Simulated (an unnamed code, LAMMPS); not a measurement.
**What do other settings change for amorphous Ge (61 atoms)?**

Density of this cell: 6.09 g/cm³. The cell holds 61 atoms: 61 Ge. Its edges and angles: a = 10.650 Å, b = 10.650 Å, c = 10.650 Å, α = 90.0°, β = 90.0°, γ = 90.0°. 61 atoms (61 Ge) placed at random at 6.09 g/cm³, melted at 3500 K for 10 ps at fixed volume with the Tersoff potential (Tersoff, Phys. Rev. B 39, 5566 (1989)). Quenched from 3500 K to 100 K at 5 K/ps and fixed volume, held 5 ps, then minimised at fixed cell.

Geometry: as built.

Reference run: Kohn-Sham DFT, PBE, PAW (set soft_2), plane waves (unnamed code), cutoff 420 eV, Γ point, fermi-dirac smearing of 0.025 eV.

```
r.m.s. force component                           : 0.2792 eV/Å
pressure                                         : 9.188 GPa
spacing of highest filled and lowest empty level : 0.0405 eV
SCF cycles                                       : 10
time                                             : 9 s on 4 threads of AMD EPYC 9R45 (Zen 5), shared host
```

**Question.** The same geometry is run again with each of these changes. How far do the results move, and how long does each run take?
- support functions low
- cutoff 350 eV
- cutoff 600 eV
- dispersion D3(BJ)+ATM
- accuracy = "medium" and scf.mixing.preconditioner = "none"

Differences are against the plane-wave reference (Kohn-Sham DFT, PBE, PAW (set soft_2), plane waves), whose r.m.s. force component is 0.279 eV/Å. Energies are set beside the reference only for runs with its functional, potentials and electron count. The program adds a Pulay correction for the finite basis to its stress, so pressure follows the cutoff otherwise than in a code without one. Times are for 4 threads of AMD EPYC 9R45 (Zen 5), shared host. The reference's time includes ELF and grids, which some other runs skip.

```csv
run,"Δ force, r.m.s. (meV/Å)",share of r.m.s. force (%),Δ energy (meV/atom),Δ pressure (GPa),cycles,time,host memory (GiB)
reference,-,-,-,-,10,9 s,1.9
support functions low,0.441,0.158,-1.46,0.0048,12,51 s,2.6
cutoff 350 eV,1.27,0.456,9.21,0.0341,10,6.3 s,1.6
cutoff 600 eV,0.065,0.0232,-1.21,-0.001,10,12 s,3.0
dispersion D3(BJ)+ATM,4.33,1.55,-,-2.53,10,7.8 s,1.9
accuracy = "medium" and scf.mixing.preconditioner = "none",0.015,0.0052,0,0,18,9.5 s,1.9
```

The change to dispersion D3(BJ)+ATM moves the forces by 4.3 meV/Å r.m.s. (1.6 %). Among numerical settings the force difference runs from 0.015 meV/Å (accuracy = "medium" and scf.mixing.preconditioner = "none") to 1.3 meV/Å (cutoff 350 eV). At 61 atoms the run with support functions low takes roughly 5.7 times the time of plane waves (whose run also made extra analyses, so the like-for-like ratio is larger), in 12 SCF cycles against 10. Differences between support functions and plane waves include what basis error the plane-wave run still has. 

[Logs are printed without paths, hosts, clocks, repeated set-up lines and the standing remarks that a program may print on its own settings, such as how far it seeks lower states.]

[Hosts, paths, dates, database ids (printed as entryN), source tags and the programs' standing remarks are cut or masked in the printed files.]
